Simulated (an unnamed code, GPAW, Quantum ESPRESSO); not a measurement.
# Monolayer T-VSe2: surface electronic structure, part 6 of 8

How far below the vacuum do the levels of monolayer T-VSe2 lie, and where along the normal do they sit? The plain 1×1 cell leaves out the charge-density wave that the real sheet forms.

unnamed code, Quantum ESPRESSO 7.5 and GPAW 26.7.0; DFT, LDA, plane-wave PAW, default files, scalar-relativistic (the session's first sound run).

So far, work function, upper face (eV): step 3 (relaxing the atoms, LDA) 5.30; step 4 (layer-resolved bands, DOS and potential, LDA) 5.36; step 5 (with PBEsol) 5.09; step 7 (Quantum ESPRESSO: planar potential) 5.37.

## 9. Quantum ESPRESSO: bands

Level of this step: DFT, LDA, plane waves, ultrasoft GBRV pseudopotentials, scalar-relativistic (Quantum ESPRESSO).

The bands are solved at chosen points on the fixed potential, and their plane-wave coefficients give each state's share by layer.

Input file bands.in:

```
&control
  calculation = 'bands'
  prefix = 'pes'
  outdir = './tmp'
  pseudo_dir = './pp'
  verbosity = 'high'
/
&system
  ibrav = 0
  nat = 3
  ntyp = 2
  ecutwfc = 40.0
  ecutrho = 200.0
  occupations = 'smearing'
  nbnd = 21
  smearing = 'fd'
  degauss = 0.00147
  nspin = 2
  starting_magnetization(2) = 0.154
/
&electrons
  conv_thr = 1.8e-08
  mixing_beta = 0.3
  electron_maxstep = 120
  mixing_mode = 'local-TF'
  diago_full_acc = .true.
/
ATOMIC_SPECIES
Se 78.9710 se_lda_v1.uspp.F.UPF
V 50.9415 v_lda_v1.4.uspp.F.UPF
CELL_PARAMETERS angstrom
 3.355000000 0.000000000 0.000000000
 -1.677500000 2.905515230 0.000000000
 0.000000000 0.000000000 18.067000000
ATOMIC_POSITIONS crystal
Se 0.333333333 0.666666667 0.583865968
V -0.000000000 -0.000000000 0.500000000
Se 0.666666667 0.333333333 0.416134032
K_POINTS crystal
48
 0.33333333 0.33333333 0.00000000 1
 0.31666667 0.31666667 0.00000000 1
 0.30000000 0.30000000 0.00000000 1
 0.28333333 0.28333333 0.00000000 1
 0.26666667 0.26666667 0.00000000 1
 0.25000000 0.25000000 0.00000000 1
 ! [... 40 more points ...]
 0.36666667 0.26666667 0.00000000 1
 0.35000000 0.30000000 0.00000000 1
```

Launch:

```console
$ OMP_NUM_THREADS=1 mpirun -n 4 pw.x -nk 4 -in bands.in > bands.out
```

The log of the run:

```text
[banner, memory and clock lines left out]
Program PWSCF v.7.5 starts

          URL

     Atomic positions and unit cell read from directory:
     ./tmp/pes.save/

     Message from routine setup:
     using ibrav=0 with symmetry is DISCOURAGED, use correct ibrav instead

     G-vector sticks info

     bravais-lattice index     =            0
     lattice parameter (alat)  =       6.3400  a.u.
     unit-cell volume          =    1188.4976 (a.u.)^3
     number of atoms/cell      =            3
     number of atomic types    =            2
     number of electrons       =        25.00
     number of Kohn-Sham states=           21
     kinetic-energy cutoff     =      40.0000  Ry
     charge density cutoff     =     200.0000  Ry
     Exchange-correlation=  SLA  PZ   NOGX NOGC
                           (   1   1   0   0   0   0   0)

     celldm(1)=   6.340031  celldm(2)=   0.000000  celldm(3)=   0.000000
     celldm(4)=   0.000000  celldm(5)=   0.000000  celldm(6)=   0.000000

     crystal axes: (cart. coord. in units of alat)
               a(1) = (   1.000000   0.000000   0.000000 )
               a(2) = (  -0.500000   0.866025   0.000000 )
               a(3) = (   0.000000   0.000000   5.385097 )

     reciprocal axes: (cart. coord. in units 2 pi/alat)
               b(1) = (  1.000000  0.577350 -0.000000 )
               b(2) = (  0.000000  1.154701  0.000000 )
               b(3) = (  0.000000 -0.000000  0.185698 )

     PseudoPot. # 1 for Se read from file:
     ./pp/se_lda_v1.uspp.F.UPF
     Pseudo is Ultrasoft + core correction, Zval =  6.0
     Generated by new atomic code, or converted to UPF format
     Using radial grid of  877 points,  6 beta functions with:
                l(1) =   0
                l(2) =   0
                l(3) =   1
                l(4) =   1
                l(5) =   2
                l(6) =   2
     Q(r) pseudized with  8 coefficients,  rinner =    1.300   1.300   1.300
                                                       1.300   1.300

     PseudoPot. # 2 for V  read from file:
     ./pp/v_lda_v1.4.uspp.F.UPF
     Pseudo is Ultrasoft + core correction, Zval = 13.0
     Generated by new atomic code, or converted to UPF format
     Using radial grid of  853 points,  6 beta functions with:
                l(1) =   0
                l(2) =   0
                l(3) =   1
                l(4) =   1
                l(5) =   2
                l(6) =   2
     Q(r) pseudized with  8 coefficients,  rinner =    1.100   1.100   1.100
                                                       1.100   1.100

     atomic species   valence    mass     pseudopotential
     Se                6.00    78.97100     Se( 1.00)
     V                13.00    50.94150     V ( 1.00)

     Starting magnetic structure
     atomic species   magnetization
     Se              0.000
     V               0.154

     12 Sym. Ops., with inversion, found

                                    s                        frac. trans.

      isym =  1     identity

 cryst.   s( 1) = (     1          0          0      )
                  (     0          1          0      )
                  (     0          0          1      )

 cart.    s( 1) = (  1.0000000 -0.0000000  0.0000000 )
                  (  0.0000000  1.0000000  0.0000000 )
                  (  0.0000000  0.0000000  1.0000000 )

      isym =  2     180 deg rotation - cart. axis [1,0,0]

 cryst.   s( 2) = (     1          0          0      )
                  (    -1         -1          0      )
                  (     0          0         -1      )

 cart.    s( 2) = (  1.0000000 -0.0000000  0.0000000 )
                  (  0.0000000 -1.0000000  0.0000000 )
                  (  0.0000000  0.0000000 -1.0000000 )

      isym =  3     120 deg rotation - cryst. axis [0,0,1]

 cryst.   s( 3) = (     0          1          0      )
                  (    -1         -1          0      )
                  (     0          0          1      )

 cart.    s( 3) = ( -0.5000000 -0.8660254  0.0000000 )
                  (  0.8660254 -0.5000000  0.0000000 )
                  (  0.0000000  0.0000000  1.0000000 )

      isym =  4     120 deg rotation - cryst. axis [0,0,-1]

 cryst.   s( 4) = (    -1         -1          0      )
                  (     1          0          0      )
                  (     0          0          1      )

 cart.    s( 4) = ( -0.5000000  0.8660254  0.0000000 )
                  ( -0.8660254 -0.5000000  0.0000000 )
                  (  0.0000000  0.0000000  1.0000000 )

      isym =  5     180 deg rotation - cryst. axis [0,1,0]

 cryst.   s( 5) = (    -1         -1          0      )
[...]
cart.    s( 5) = ( -0.5000000 -0.8660254  0.0000000 )
[...]
isym =  6     180 deg rotation - cryst. axis [1,1,0]

 cryst.   s( 6) = (     0          1          0      )
[...]
cart.    s( 6) = ( -0.5000000  0.8660254  0.0000000 )
[...]
isym =  7     inversion

 cryst.   s( 7) = (    -1          0          0      )
[...]
cart.    s( 7) = ( -1.0000000  0.0000000  0.0000000 )
[...]
isym =  8     inv. 180 deg rotation - cart. axis [1,0,0]

 cryst.   s( 8) = (    -1          0          0      )
[...]
cart.    s( 8) = ( -1.0000000  0.0000000  0.0000000 )
[...]
isym =  9     inv. 120 deg rotation - cryst. axis [0,0,1]

 cryst.   s( 9) = (     0         -1          0      )
[...]
cart.    s( 9) = (  0.5000000  0.8660254  0.0000000 )
[...]
isym = 10     inv. 120 deg rotation - cryst. axis [0,0,-1]

 cryst.   s(10) = (     1          1          0      )
[...]
cart.    s(10) = (  0.5000000 -0.8660254  0.0000000 )
[...]
isym = 11     inv. 180 deg rotation - cryst. axis [0,1,0]

 cryst.   s(11) = (     1          1          0      )
                  (     0         -1          0      )
                  (     0          0          1      )

 cart.    s(11) = (  0.5000000  0.8660254  0.0000000 )
                  (  0.8660254 -0.5000000  0.0000000 )
                  (  0.0000000  0.0000000  1.0000000 )

      isym = 12     inv. 180 deg rotation - cryst. axis [1,1,0]

 cryst.   s(12) = (     0         -1          0      )
                  (    -1          0          0      )
                  (     0          0          1      )

 cart.    s(12) = (  0.5000000 -0.8660254  0.0000000 )
                  ( -0.8660254 -0.5000000  0.0000000 )
                  (  0.0000000  0.0000000  1.0000000 )

   Cartesian axes

     site n.     atom                  positions (alat units)
[...]
k(   45) = (   0.4000000   0.2000000   0.0000000), wk =   0.0208333
        k(   46) = (   0.3833333   0.2333333   0.0000000), wk =   0.0208333
        k(   47) = (   0.3666667   0.2666667   0.0000000), wk =   0.0208333
        k(   48) = (   0.3500000   0.3000000   0.0000000), wk =   0.0208333

     Dense  grid:    56859 G-vectors     FFT dimensions: (  30,  30, 160)

     Smooth grid:    40619 G-vectors     FFT dimensions: (  25,  25, 144)

     Generating pointlists ...
     new r_m :   0.3024 (alat units)  1.9170 (a.u.) for type    1
     new r_m :   0.3024 (alat units)  1.9170 (a.u.) for type    2

     The potential is recalculated from file :
     ./tmp/pes.save/charge-density

     negative rho (up, down):  9.851E-04 9.907E-04
     Starting wfcs are   18 randomized atomic wfcs +    3 random wfcs

     Band Structure Calculation
     Davidson diagonalization with overlap

     Computing kpt #:     1  of    24 on this pool

     Computing kpt #:     2  of    24 on this pool

     Computing kpt #:     3  of    24 on this pool

     Computing kpt #:     4  of    24 on this pool

     Computing kpt #:     5  of    24 on this pool

     Computing kpt #:     6  of    24 on this pool

     Computing kpt #:     7  of    24 on this pool

     Computing kpt #:     8  of    24 on this pool

     Computing kpt #:     9  of    24 on this pool

     Computing kpt #:    10  of    24 on this pool

     Computing kpt #:    11  of    24 on this pool

     Computing kpt #:    12  of    24 on this pool

     Computing kpt #:    13  of    24 on this pool

     Computing kpt #:    14  of    24 on this pool

     Computing kpt #:    15  of    24 on this pool

     Computing kpt #:    16  of    24 on this pool

     Computing kpt #:    17  of    24 on this pool

     Computing kpt #:    18  of    24 on this pool

     Computing kpt #:    19  of    24 on this pool

     Computing kpt #:    20  of    24 on this pool

     Computing kpt #:    21  of    24 on this pool

     Computing kpt #:    22  of    24 on this pool

     Computing kpt #:    23  of    24 on this pool

     Computing kpt #:    24  of    24 on this pool

     ethr =  7.20E-11,  avg # of iterations = 66.6

     End of band structure calculation

 ------ SPIN UP ------------

          k = 0.3333 0.5774 0.0000 (  5034 PWs)   bands (ev):

   -64.6555 -38.9204 -38.9204 -38.7588 -13.0205 -13.0205  -5.1983  -5.1983
    -5.1982  -3.8159  -3.2425  -3.2425   0.0085   0.2669   0.2669   1.9137
     1.9137   5.9617   6.8975   6.8975   8.0493

          k = 0.3167 0.5485 0.0000 (  5038 PWs)   bands (ev):

   -64.6555 -38.9246 -38.9157 -38.7589 -13.0337 -13.0228  -5.3813  -5.2188
    -4.9634  -3.8082  -3.2555  -3.2191  -0.0037   0.2465   0.2937   1.7638
     2.0742   5.9715   6.7546   6.9731   8.1611

          k = 0.3000 0.5196 0.0000 (  5054 PWs)   bands (ev):

   -64.6557 -38.9279 -38.9109 -38.7591 -13.0709 -13.0351  -5.5018  -5.2415
    -4.7194  -3.7846  -3.2982  -3.1509  -0.0280   0.2279   0.3194   1.6289
     2.2363   6.0089   6.5246   7.0751   8.4118

          k = 0.2833 0.4907 0.0000 (  5054 PWs)   bands (ev):

   -64.6559 -38.9300 -38.9061 -38.7596 -13.1344 -13.0584  -5.5555  -5.2581
    -4.4712  -3.7423  -3.3735  -3.0436  -0.0584   0.2129   0.3368   1.5195
     2.3812   6.0778   6.3001   7.1803   8.2973

          k = 0.2667 0.4619 0.0000 (  5068 PWs)   bands (ev):

   -64.6561 -38.9310 -38.9013 -38.7602 -13.2240 -13.0934  -5.5411  -5.2612
    -4.2260  -3.6782  -3.4791  -2.9055  -0.1015   0.2014   0.3535   1.4403
     2.4909   6.1221   6.1716   7.2446   7.9824

          k = 0.2500 0.4330 0.0000 (  5064 PWs)   bands (ev):

   -64.6565 -38.9306 -38.8966 -38.7611 -13.3379 -13.1398  -5.4604  -5.2453
    -4.0003  -3.6006  -3.5898  -2.7445  -0.1647   0.1927   0.3817   1.3905
     2.5511   6.0054   6.2655   7.1966   7.7944

          k = 0.2333 0.4041 0.0000 (  5060 PWs)   bands (ev):

   -64.6570 -38.9289 -38.8920 -38.7622 -13.4723 -13.1968  -5.3181  -5.2069
    -3.8935  -3.6381  -3.4761  -2.5677  -0.2462   0.1854   0.4252   1.3671
     2.5554   5.9439   6.2907   7.1002   7.6445

          k = 0.2167 0.3753 0.0000 (  5062 PWs)   bands (ev):

   -64.6576 -38.9258 -38.8877 -38.7634 -13.6225 -13.2630  -5.1445  -5.1225
    -4.0136  -3.4811  -3.3371  -2.3822  -0.3355   0.1792   0.4759   1.3706
     2.5079   5.9108   6.1644   7.1046   7.4405

          k = 0.2000 0.3464 0.0000 (  5052 PWs)   bands (ev):

[...]
2.4205   5.8648   5.9308   6.9959   7.4461

          k = 0.1833 0.3175 0.0000 (  5081 PWs)   bands (ev):

[...]
2.3081   5.6664   5.7723   6.7314   7.4997

          k = 0.1667 0.2887 0.0000 (  5075 PWs)   bands (ev):

[...]
2.1853   5.4042   5.6285   6.4588   7.4271

          k = 0.1500 0.2598 0.0000 (  5087 PWs)   bands (ev):

[...]
2.0656   5.1560   5.4518   6.2018   7.3463

          k = 0.1333 0.2309 0.0000 (  5093 PWs)   bands (ev):

[...]
1.9640   4.9266   5.2638   5.9654   7.2367

          k = 0.1167 0.2021 0.0000 (  5097 PWs)   bands (ev):

[...]
2.1212   4.7179   5.0801   5.7511   7.1038

          k = 0.1000 0.1732 0.0000 (  5097 PWs)   bands (ev):

[...]
2.3070   4.5304   4.9103   5.5590   6.9599

          k = 0.0833 0.1443 0.0000 (  5093 PWs)   bands (ev):

[...]
2.4785   4.3638   4.7602   5.3890   6.8111

[...]
------ SPIN DOWN ----------

[...]
k = 0.4667 0.3464 0.0000 (  5080 PWs)   bands (ev):

[...]
2.6663   5.1904   5.3408   6.7213   7.3646

          k = 0.4500 0.3753 0.0000 (  5072 PWs)   bands (ev):

[...]
2.6365   5.3543   5.5409   7.0756   7.5381

          k = 0.4333 0.4041 0.0000 (  5070 PWs)   bands (ev):

[...]
2.5914   5.5296   5.7514   7.5137   7.6552

          k = 0.4167 0.4330 0.0000 (  5056 PWs)   bands (ev):

[...]
2.5284   5.6887   5.9698   7.5071   7.9472

          k = 0.4000 0.4619 0.0000 (  5038 PWs)   bands (ev):

   -64.6505 -38.9317 -38.8937 -38.7542 -13.1245 -13.0760  -5.9780  -5.2333
    -4.0668  -3.6725  -3.2734  -2.9907  -0.2793   0.2655   0.3923   1.6716
     2.4448   5.8167   6.1985   7.2640   8.2892

          k = 0.3833 0.4907 0.0000 (  5046 PWs)   bands (ev):

   -64.6503 -38.9281 -38.8993 -38.7539 -13.0849 -13.0565  -5.8120  -5.2063
    -4.3673  -3.7359  -3.2913  -3.0801  -0.1651   0.2913   0.3397   1.6393
     2.3392   5.9064   6.4352   7.0531   8.5198

          k = 0.3667 0.5196 0.0000 (  5030 PWs)   bands (ev):

   -64.6502 -38.9241 -38.9049 -38.7536 -13.0511 -13.0395  -5.6251  -5.1897
    -4.6766  -3.7813  -3.2732  -3.1619  -0.0707   0.2930   0.2984   1.6783
     2.2124   5.9538   6.6664   6.9181   8.4380

          k = 0.3500 0.5485 0.0000 (  5038 PWs)   bands (ev):

   -64.6501 -38.9198 -38.9103 -38.7534 -13.0280 -13.0269  -5.4195  -5.1868
    -4.9592  -3.8076  -3.2513  -3.2202  -0.0071   0.2657   0.2893   1.7768
     2.0687   5.9650   6.8517   6.8713   8.1705

     XML data file, pseudopotentials, collected wavefunctions

```

A(k,E), total, spin up over k along the path and E. Zero: Fermi level.

Ten even steps from '_' (0.01 eV⁻¹) to '@' (3.97 eV⁻¹), each cell a mean:
```
**--..____..==**==--__________----::----..________..==--==**
__..--====--..__________________..::..________________....__
______..............__________..::....................______
%%######******########******##############++++==++**####%%%%
++++**++==--::......::--==--::....______..::::----::::==++++
______..::--==========**@@##====--..____________..----..____
________________....****==****--::--====----------..________
____________..--==++--______::==++++------==++==..__________
__________----::==##==..__..--**--==++==::::....--__________
______::--..::====....--==--....--__..--==::....::--..______
----==::..++**==------==**++====++++==----==++++==++##++----
********##==..--::..--==--====....--....::--====++++++******
======**++..--::..--..______..--::..--..::====----==++++====
__..==....==------______________::--::==::____________::::__
--==....--####==__________________--##++--..__________..==--
@@##**##**..__..----..________::==::..------============++@@
__..::..__________..----------::________--::________..----__
__________________________________________::----------..____
______________________________________________....__________
____________________________________________________________
____________________________________________________________
____________________________________________________________
```
Columns: k along the path (Å⁻¹) from 0 to 2.95; rows upwards: E (eV) from -7.7 to 2.63.

Peaks of A(k,E) at the labelled points: for each region the eleven nearest the zero at most, each over 6 % of that point's highest, and the highest may be left out; weight and spread sum the levels within three half widths or 0.3 eV, so near peaks share levels. Peaks of the spectral function, the first 40 of 60 rows:

```tsv
point	weight on	E (eV)	A (1/eV)	weight near the peak	rms spread of levels (eV)
K	total	-4.56	19.02	6	0
K	total	-3.16	6.817	2	0
K	total	-2.6	12.96	4	0
K	total	0.66	8.105	6	0.122
K	total	0.92	13.58	6	0.122
K	total	2.56	12.8	4	0.001
K	top	-4.56	5.12	1.615	0
K	top	-3.16	2.439	0.732	0
K	top	-2.6	3.341	1.025	0
K	top	0.92	1.475	0.505	0.078
K	top	2.56	2.312	0.724	0.001
K	middle	-4.56	2.434	0.766	0
K	middle	-2.6	3.381	1.058	0
K	middle	0.66	4.7	3.468	0.122
K	middle	0.92	7.802	3.468	0.122
K	middle	2.56	5.019	1.565	0.001
Γ	total	-5.16	6.401	2	0
Γ	total	-2.46	12.93	4	0.001
Γ	total	-1.8	6.742	2	0
Γ	total	-0.12	13.51	4	0.002
Γ	total	0.18	7.865	4	0.155
Γ	total	0.84	13.06	4	0
Γ	top	-5.16	1.549	0.485	0
Γ	top	-2.46	1.779	0.543	0.001
Γ	top	-1.8	1.972	0.603	0
Γ	top	-0.1	0.592	0.46	0.143
Γ	top	0.2	1.187	0.324	0.002
Γ	top	0.84	4.482	1.395	0
Γ	middle	-5.16	2.146	0.671	0
Γ	middle	-2.46	5.172	1.616	0.001
Γ	middle	-1.8	0.661	0.161	0
Γ	middle	-0.12	7.4	2.272	0.002
Γ	middle	0.18	2.432	1.675	0.145
Γ	middle	0.84	0.484	0.112	0
M	total	-5.8	6.393	2	0
M	total	-4.72	6.473	2	0
M	total	-3.12	6.736	2	0.001
M	total	-2.62	6.945	2	0.001
M	total	-2.16	6.839	2	0
M	total	-1.04	6.831	2	0
```

Levels are drawn here with a half width of 0.1 eV, so heights of A(k,E) don't compare between steps with other widths.

(Continued in part 7 of 8.)

[Logs are printed without paths, hosts, clocks, repeated set-up lines and the standing remarks that a program may print on its own settings, such as how far it seeks lower states.]

[Hosts, paths, dates, database ids (printed as entryN), source tags and the programs' standing remarks are cut or masked in the printed files.]

[Maps of the electrostatic potential energy from the unnamed code leave out the sawtooth potential of an applied field or a dipole correction, so their vacuum need not be flat; work functions include it.]
